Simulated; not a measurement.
# A hole started on one C atom in MgB2C2 (Pnnm), part 2 of 2

Aim: find out whether an added hole stays on one C atom in MgB2C2 (Pnnm) by distorting the lattice there, how its energy compares with the band edge, and how the answer depends on the level of theory. The model is a cell of 80 host atoms.

Plane-wave PAW DFT, HSE06; relaxation of all atoms of a supercell at fixed charge in a uniform background; PAW set soft_1.

So far: Set-up; Relaxation with the hole, HSE06.

In doubt: the hybrid run may have settled on a false gap or state (step 2), so the values of those runs are not to be relied on; a hybrid run on one k-point (steps 2, 4), which bears on gaps, levels and energies.

## 2. Relaxation with the hole, HSE06 (continued)

Step by step:

```
step  energy less that of the first step (eV)  largest force component (eV/Å)
   1                                   0.0000                          4.5240
   2                                  -1.3081                          2.2525
   3                                  -1.6671                          0.0520
   4                                  -1.6671                          0.0528
   5                                  -1.6694                          0.0050
```

The atoms that moved most (Å, from the sites as typed, ahead of the random displacement):

```
atom      dx      dy      dz  length
 B72  -0.098   0.016  -0.131   0.164
 B52  -0.098   0.016   0.131   0.164
 B45   0.122   0.023   0.000   0.124
 C34   0.020  -0.021   0.000   0.028
 C14   0.020  -0.021   0.000   0.028
 C58  -0.020  -0.021   0.000   0.028
 C74   0.020  -0.021   0.000   0.028
 C77  -0.020  -0.021   0.000   0.028
```

The moves above count from the input, in which the atoms at the trial site were already displaced.

The atoms nearest to the centre after the run:

```
atom  distance (Å)
 C55         0.029
 B72         1.575
 B52         1.577
 B45         1.597
Mg64         2.326
Mg44         2.327
Mg42         2.393
 C78         2.710
 C58         2.710
 C77         2.743
 C57         2.743
 C75         2.765
 C35         2.767
```

The sizes of the moments in the atoms' spheres add to about 0.6 μB, shared by more than 30 atoms in effect: the carrier has spread out.

## 3. The states that it is compared with

Its energy has a meaning only beside the cell without the carrier and the carrier left in the undistorted cell, under the same functional.

Times on 8 threads of Arm Neoverse V2, shared host:

```
charge                     start                          kind  largest moment on one atom (μB)     time
     0               ideal sites                    relaxation                                -  2.1 min
    +1  the relaxed neutral cell  single point, state in doubt                             0.02     98 s
```

## 4. States in the gap, HSE06

A single point on the relaxed atoms asks for the levels and how far each is spread.

The input, qp1_M1_trap.hyb/input.yaml:

```yaml
crystal:
  checkpoint: "../qp1_M1_trap.hrelax.run"
  host: checkpoint
total_charge: 1
basis:
  ecutwfc: 420
  xc_grid: 2
hamiltonian:
  xc: hse06
  pseudopotentials: { kind: paw, paw: { folder: soft_1 } }
kpoints:
  mp_grid: { grid: [1, 1, 1] }
magnetization:
  spin_polarized: true
  initial_magnetization: 1
  spin_locking: { lock_magnetization: hard }
scf:
  occupations: { method: fixed }
  max_iter: 60
output:
  forces: true
  charged_corrections:
    epsilon: [10.49, 6.47, 9.36]
    static_epsilon: [15.97, 10.3, 13.23]
    defect_position: [0.497435, 0.28175, 0.625]
  eigenvalues: true
  eigenstates: { localisation: true }
  populations: true
  efg: {}
  write_density: true
  write_potential: true
  volumetric_format: npy
checkpoint:
  read: "../qp1_M1_trap.hrelax.run"
  write: "../qp1_M1_trap.hyb.run"
  compress: false
  write_wavefunctions: true
  write_every: 100000
```

Run with:

```sh
$ dft run input.yaml --threads 8 --pin off --max-ram 17899MiB --backend cpu --events-out ev --progress --plain --runs-dir out
```

Numbers of over 12 decimals in the logs are rounded to 6 here.

The program printed:

```text
[...]
crystal.checkpoint: the structure is that of <dir>, a `relax` run, at its step 5: its result, under hse06 at a charge of 1 e; 80 atoms read, 1 with a starting moment; crystal.structure_sha256 for this input is
[...]
Crystal: 80 atoms, lattice volume = 732.580 Å³
Basis set: ecut = 420 eV, 14309 PW (Γ), exchange–correlation on 120×120×150 points (8 copies of the dense FFT grid, shifted against one another)
Bands: 272, of which v1, the nominal top of the filled ones, is band 192 counted from 1 (191 counted from 0)
Symmetry: 1 space group operations
[...]
k-points: 1
[...]
Stability of the state it starts from, as read at its close in the collinear treatment: not read, because the functional holds exact exchange (a hybrid, or Hartree-Fock), whose exchange loop this test does not read (fock_operator); its run was given moments
[...]
Frozen-core exchange: fock
[...]
SCF iter   2: F=-43831.328944 eV  HF=-43831.328944 eV  |F-HF|=3.01e-8  |Δ(HF+E_count)|=   1.24e-8  Δρ=5.80e-7 (↑5.40e-7 ↓5.80e-7)  dr2=3.37e-8  dr2_m=1.09e-10  M=1.000 μB ∫|m|=1.294 μB  ethr=2.08e-11  ⟨swp⟩=6.0  Hψ=1392  notcnv=0  defer=6
SCF 1 converged in 2 iterations: F = -43831.328944 eV  dr2 = 3.37e-8
[...]
hybrid outer 1: dexx = +4.375e-9 eV, tail = 7.15e-8 eV
[...]
SCF 2 converged in 4 iterations: F = -43831.328944 eV  dr2 = 1.75e-9
[...]
atom  55  C  V_zz =    +2.302989   η = 0.2522   by run symmetry: allowed
[...]
atom  58  C  V_zz =    +2.304320   η = 0.2521   by run symmetry: allowed
[...]
atom  64  Mg V_zz =    +1.049923   η = 0.0180   by run symmetry: allowed
[...]
atom  72  B  V_zz =    +3.251703   η = 0.1215   by run symmetry: allowed
[...]
atom  77  C  V_zz =    +2.304018   η = 0.2525   by run symmetry: allowed
[...]
atom  78  C  V_zz =    +2.304896   η = 0.2518   by run symmetry: allowed
[...]
F Makov-Payne    = n/a  (the rows are of the electrons' constant alone; dft place-levels tells what screens the charge)
[...]
--- Band table (eV) ---
[...]
--- Löwdin populations: 80 sites ---
  site symbol       q [e]    m [muB]
     0     Mg      8.3014    -0.0017
     1     Mg      8.3014    -0.0017
[...]
41     Mg      8.3014    -0.0017
  [... 1 atom left out ...]
    43     Mg      8.3014    -0.0017
    44      B      3.1038    -0.0025
[...]
51      B      3.1039    -0.0025
[...]
54      C      4.6526     0.0341
[...]
57      C      4.6525     0.0341
  [... 5 atoms left out ...]
    63     Mg      8.3014    -0.0017
  [... 7 atoms left out ...]
    71      B      3.1039    -0.0025
  [... 4 atoms left out ...]
    76      C      4.6525     0.0341
    77      C      4.6525     0.0341
  [... 2 atoms left out ...]
  spilling = 0.005156 (of n_electrons = 383.000000)
[key lines of the parts left out:]
Magnetization: 1.0000 μB (192.0000 up, 191.0000 down)
Free energy (F): -43831.328944 eV
Fermi energy:    7.528589 (↑ 7.528589, ↓ 6.992131) eV
```

The job ended after 69 s (8 threads of Arm Neoverse V2, shared host; peak memory 2.2 GiB).

From eigenstates.tsv, first k-point; energies on the run's zero. The participation number counts the atoms that a state is spread over, of 80; bands count from 0.

```
spin  band  energy (eV)  occupation  participation  largest share on  share
down   185        6.692        1.00           41.1               C53   0.04
down   186        6.692        1.00           41.1               C75   0.04
down   187        6.732        1.00           53.0               C37   0.03
down   188        6.732        1.00           53.0               C35   0.03
down   189        6.906        1.00           62.1               C13   0.02
down   190        6.992        1.00           61.5               C15   0.02
down   191        7.945        0.00           59.4               C14   0.02
down   192        9.870        0.00           40.2                B9   0.04
down   193        9.870        0.00           40.2               B29   0.04
down   194       10.090        0.00           72.3               B28   0.02
down   195       10.091        0.00           72.3               B11   0.02
  up   186        6.658        1.00           41.0               C75   0.04
  up   187        6.696        1.00           53.2               C37   0.03
  up   188        6.696        1.00           53.2               C35   0.03
  up   189        6.889        1.00           62.0               C13   0.02
  up   190        6.975        1.00           61.5               C15   0.02
  up   191        7.529        1.00           59.2               C13   0.02
  up   192        9.877        0.00           40.1                B9   0.04
  up   193        9.877        0.00           40.1               B29   0.04
  up   194       10.084        0.00           72.0               B28   0.02
  up   195       10.084        0.00           72.0               B11   0.02
  up   196       10.361        0.00           65.5               B10   0.02
```

Under HSE06 at the zone centre alone, the highest filled state is spin up, spread over 59 of 80 atoms, and the lowest empty one, 0.42 eV above it, is spin down, spread over 59 of 80 atoms.

Löwdin populations of the atoms near the centre, and their excess over far atoms of the same element, which can also hold differences between inequivalent host sites (the log counts sites from 0):

```
atom  distance from the centre (Å)  electrons  excess
 C55                          0.03      4.653   0.000
 B72                          1.58      3.104   0.000
 B52                          1.58      3.104   0.000
 B45                          1.60      3.104   0.000
Mg64                          2.33      8.301   0.000
Mg44                          2.33      8.301   0.000
Mg42                          2.39      8.301   0.000
 C78                          2.71      4.652   0.000
```

Spin density in the ab plane at fractional z = 0.625, through the centre, with atoms of Mg and B and C within 0.45 Å of it.

Values in units of 1e-2 e/Å³, 13 rows by 16 columns, each cell a mean:
```
 0.0 -0.1 -0.1  0.0  0.1  0.0  0.0  0.0  0.0  0.0  0.0  0.0  0.3  0.0  0.2  0.3
 0.9  0.1  0.0  0.0  0.0  0.0  0.1  0.1  0.1  0.0  0.0  0.0 -0.1  0.3  1.6  2.6
 1.3  0.2  0.0  0.0  0.0  0.0  0.4  1.7  0.9  0.1  0.0  0.0  0.0  0.0  0.4  1.7
 2.1  0.9  0.1  0.0  0.0  0.0  0.1  1.0  1.6  0.4  0.0  0.0  0.0  0.0  0.0  0.4
 0.2  0.2  0.0  0.0  0.0  0.0  0.0  0.5  2.6  2.3  0.6 -0.1 -0.1  0.0  0.0  0.1
 0.0  0.0  0.0  0.0  0.0  0.0  0.0  0.0  0.4  0.6  0.3  0.1  0.1  0.0  0.0  0.0
 0.0  0.0  0.0  0.1  0.3 -0.1 -0.1  0.0 -0.1 -0.1 -0.1  0.1  0.2  0.0  0.0  0.0
 0.0  0.0  0.0  0.0  0.1  0.3  1.0  1.1  0.4  0.0  0.0  0.0  0.0  0.0  0.0  0.0
 0.3  0.1  0.0  0.0 -0.1  0.1  1.2  3.1  1.3  0.1  0.0  0.0  0.0  0.0  0.3  0.6
 1.2  0.1  0.0  0.0  0.0  0.0  0.0  0.7  2.0  0.6  0.0  0.0  0.0  0.0  0.3  2.0
 2.7  1.5  0.2 -0.1  0.0  0.0  0.0  0.3  0.9  0.6  0.1  0.0  0.0  0.0  0.0  0.5
 1.3  1.6  0.8  0.0  0.0  0.0  0.0  0.0  0.0  0.0  0.0  0.0  0.0  0.0  0.0  0.2
 0.0  0.0 -0.1  0.1  0.2  0.0  0.0  0.0  0.0  0.0  0.0  0.0  0.1 -0.1 -0.1 -0.1
```
Columns run along a (8.5 Å), rows up along b (8.5 Å). Atoms in or near the plane, at fractional coordinates: Mg at (0.00, 0.50), Mg at (0.50, 0.00), B at (0.30, 0.42), B at (0.80, 0.92), B at (0.20, 0.08), B at (0.70, 0.58), C at (0.00, 0.21), C at (0.50, 0.71), C at (0.50, 0.29), C at (0.00, 0.79).

Valence density in the ab plane at fractional z = 0.625, through the centre, with atoms of Mg and B and C within 0.45 Å of it. It is the smooth field of the valence electrons, not physical close to the nuclei.

Ten steps, logarithmic in the rise over the least value, from '0' (0 e/Å³) to '9' (23 e/Å³), each cell a mean:
```
000011111027982112222111
100000010002551012222222
210000000011110001123333
321000000112110000112344
432100000133221000011344
442100000234432100000134
332100000134443210000113
222100000123444321000011
111000000012333321100001
100000000001223322210012
730011110000112222221158
972112211100001112221159
973112222111000011111027
542012222221100000110002
100001123333210000000011
110000112344321000000112
321000011244432100000133
432100000134442100000234
443110000023332100000134
444321000011222100000123
333321100001111000000012
223322210013210000000001
112222221147730011110000
001122221159971112211100
```
Columns run along a (8.5 Å), rows up along b (8.5 Å). Atoms in or near the plane, at fractional coordinates: Mg at (0.00, 0.50), Mg at (0.50, 0.00), B at (0.30, 0.42), B at (0.80, 0.92), B at (0.20, 0.08), B at (0.70, 0.58), C at (0.00, 0.21), C at (0.50, 0.71), C at (0.50, 0.29), C at (0.00, 0.79).

Electrostatic potential energy in the ab plane at fractional z = 0.625, through the centre, with atoms of Mg and B and C within 0.45 Å of it. With pseudopotentials it is smooth inside the atoms' cores, unlike the true potential.

Ten even steps from '_' (-53 eV) to '@' (12 eV), each cell a mean:
```
@@@@@@@@@@%%%%@@@@%%**..____++%%%%**----++%%@@@@
@@@@@@@@@@@@@@@@@@@@%%**----**%%%%##------##@@@@
%%@@@@@@@@@@@@@@@@@@@@%%%%##%%@@@@%%**----**%%%%
==%%@@@@@@@@@@@@@@@@@@@@@@@@@@@@@@@@%%##**##++--
__==%%@@@@@@@@@@@@@@%%####@@@@@@@@@@@@@@@@%%++__
__--##@@@@@@@@@@@@@@**::::**@@@@@@@@@@@@@@@@##::
==++%%@@@@@@@@@@@@@@**..__::%%@@@@@@@@@@@@@@@@##
%%%%@@@@@@@@@@@@@@@@%%==..::##%%%%%%@@@@@@@@@@@@
@@@@@@@@@@@@@@@@@@@@@@%%****##++==++%%@@@@@@%%%%
##%%@@@@@@@@@@@@@@@@@@@@@@@@%%==----++%%@@%%**++
..++%%@@@@@@@@@@@@@@@@@@@@@@%%**----==%%%%##--__
__..**%%@@%%**##%%@@@@@@@@@@@@%%**++**%%@@%%--__
____++%%%%**----++%%@@@@@@@@@@@@%%%%%%@@@@%%**..
----**%%@@##------##@@@@@@@@@@@@@@@@@@@@@@@@%%**
%%%%%%%%@@%%++----**%%%%%%@@@@@@@@@@@@@@@@@@@@%%
@@@@@@@@@@@@%%##**##++--==%%@@@@@@@@@@@@@@@@@@@@
##@@@@@@@@@@@@@@@@%%++____==@@@@@@@@@@@@@@@@%%**
::**@@@@@@@@@@@@@@@@##::__::%%@@@@@@@@@@@@@@**::
__--##@@@@@@@@@@@@@@@@##==++%%@@@@@@@@@@@@@@**..
..::**%%%%%%@@@@@@@@@@@@%%%%@@@@@@@@@@@@@@@@%%==
****##++==++%%@@@@@@%%%%%%@@@@@@@@@@@@@@@@@@@@%%
@@%%%%==----**%%@@%%**++**%%@@@@@@@@@@@@@@@@@@@@
@@@@%%**----==%%%%##--__..++%%@@@@@@@@@@@@@@@@@@
@@@@@@%%**==**%%@@%%--____..##%%@@%%**##%%@@@@@@
```
Columns run along a (8.5 Å; values clipped at the 3rd and 97th percentile), rows up along b (8.5 Å). Atoms in or near the plane, at fractional coordinates: Mg at (0.00, 0.50), Mg at (0.50, 0.00), B at (0.30, 0.42), B at (0.80, 0.92), B at (0.20, 0.08), B at (0.70, 0.58), C at (0.00, 0.21), C at (0.50, 0.71), C at (0.50, 0.29), C at (0.00, 0.79).

Uncorrected and at zero smearing, the relaxed cell lies 0.06 eV below the carrier in the undistorted cell.

No level is given here: the program refused to align this charged cell with the host.

## 5. Relaxing again with PBEsol

As a control, the same structure relaxes without exact exchange or U. The start is the structure of HSE06, where the carrier had already spread, so this step is a weak test of trapping.

The input, qp1_M1_trap.semirelax/input.yaml:

```yaml
crystal:
  checkpoint: "../qp1_M1_trap.hrelax.run"
  host: checkpoint
total_charge: 1
basis:
  ecutwfc: 420
  xc_grid: 2
hamiltonian:
  xc: pbesol
  pseudopotentials: { kind: paw, paw: { folder: soft_1 }, xc_functional: pbe }
kpoints:
  mp_grid: { grid: [1, 1, 1] }
magnetization:
  spin_polarized: true
  initial_magnetization: 1
  spin_locking: { lock_magnetization: hard }
scf:
  occupations: { method: fermi_dirac, width: 0.01 }
  max_iter: 60
output:
  forces: true
  charged_corrections:
    epsilon: [10.49, 6.47, 9.36]
    static_epsilon: [15.97, 10.3, 13.23]
    defect_position: [0.497435, 0.28175, 0.625]
relax:
  f_tol: 0.02
  max_steps: 60
  escape_saddle: false
checkpoint:
  read: "../qp1_M1_trap.hrelax.run"
  write: "../qp1_M1_trap.semirelax.run"
  compress: false
  write_wavefunctions: true
  write_every: 100000
```

It took 14 s on 8 threads; peak memory 1.5 GiB.

The relaxation took 3 steps and gained 0.01 eV.

From the single point at the end of this step. The sizes of the moments in the atoms' spheres add to about 0.6 μB, shared by more than 30 atoms in effect: the carrier has spread out.

No level is given here: the program refused to align this charged cell with the host.

## 6. All levels of theory side by side

```
level of theory    atoms  atoms that share the moment  localised  time for the trial state
        HSE06 †  relaxed                 more than 30         no                   6.5 min
         PBEsol  relaxed                 more than 30         no                      24 s
```

† Here the hybrid relaxation or its single point carries a warning about the state that it reached (a narrow gap in its semilocal warm-up or between frontier levels), so a lower state with the carrier may exist.

## 7. What came out

| Quantity | Value |
| --- | --- |
| carrier localised (PBEsol) | no |
| state found, lowest state in doubt (HSE06) | spread out |

**Reading.** With HSE06 the hole did not stay localised from this start: it is shared by more than 30 of the 80 atoms in effect. The hybrid relaxation or its single point carries a warning about the state that it reached (a narrow gap in its semilocal warm-up or between frontier levels), so a lower state with the carrier may exist; the numbers describe the state found. It spreads at every relaxed level of theory in the table. Semilocal functionals favour spread carriers, so their answer alone decides nothing. A relaxation step took 65 s with HSE06 and 4.8 s with PBEsol. The point with the carrier in the undistorted cell ran without the search for lower states. One trial site was relaxed, so another site or form can lie lower. What this leaves open: sampling at the zone centre alone can move energies of charged and open-shell states by tenths of an eV or more in cells of this size; the images are only 8.5 Å apart.

[Logs are printed without paths, hosts, clocks, repeated set-up lines and the standing remarks that a program may print on its own settings, such as how far it seeks lower states.]

[Hosts, paths, dates, database ids (printed as entryN), source tags and the programs' standing remarks are cut or masked in the printed files.]

[For some hosts the program warned that the k-mesh of the response run may be too coarse for force constants and the static dielectric constant; such warnings are not shown here.]
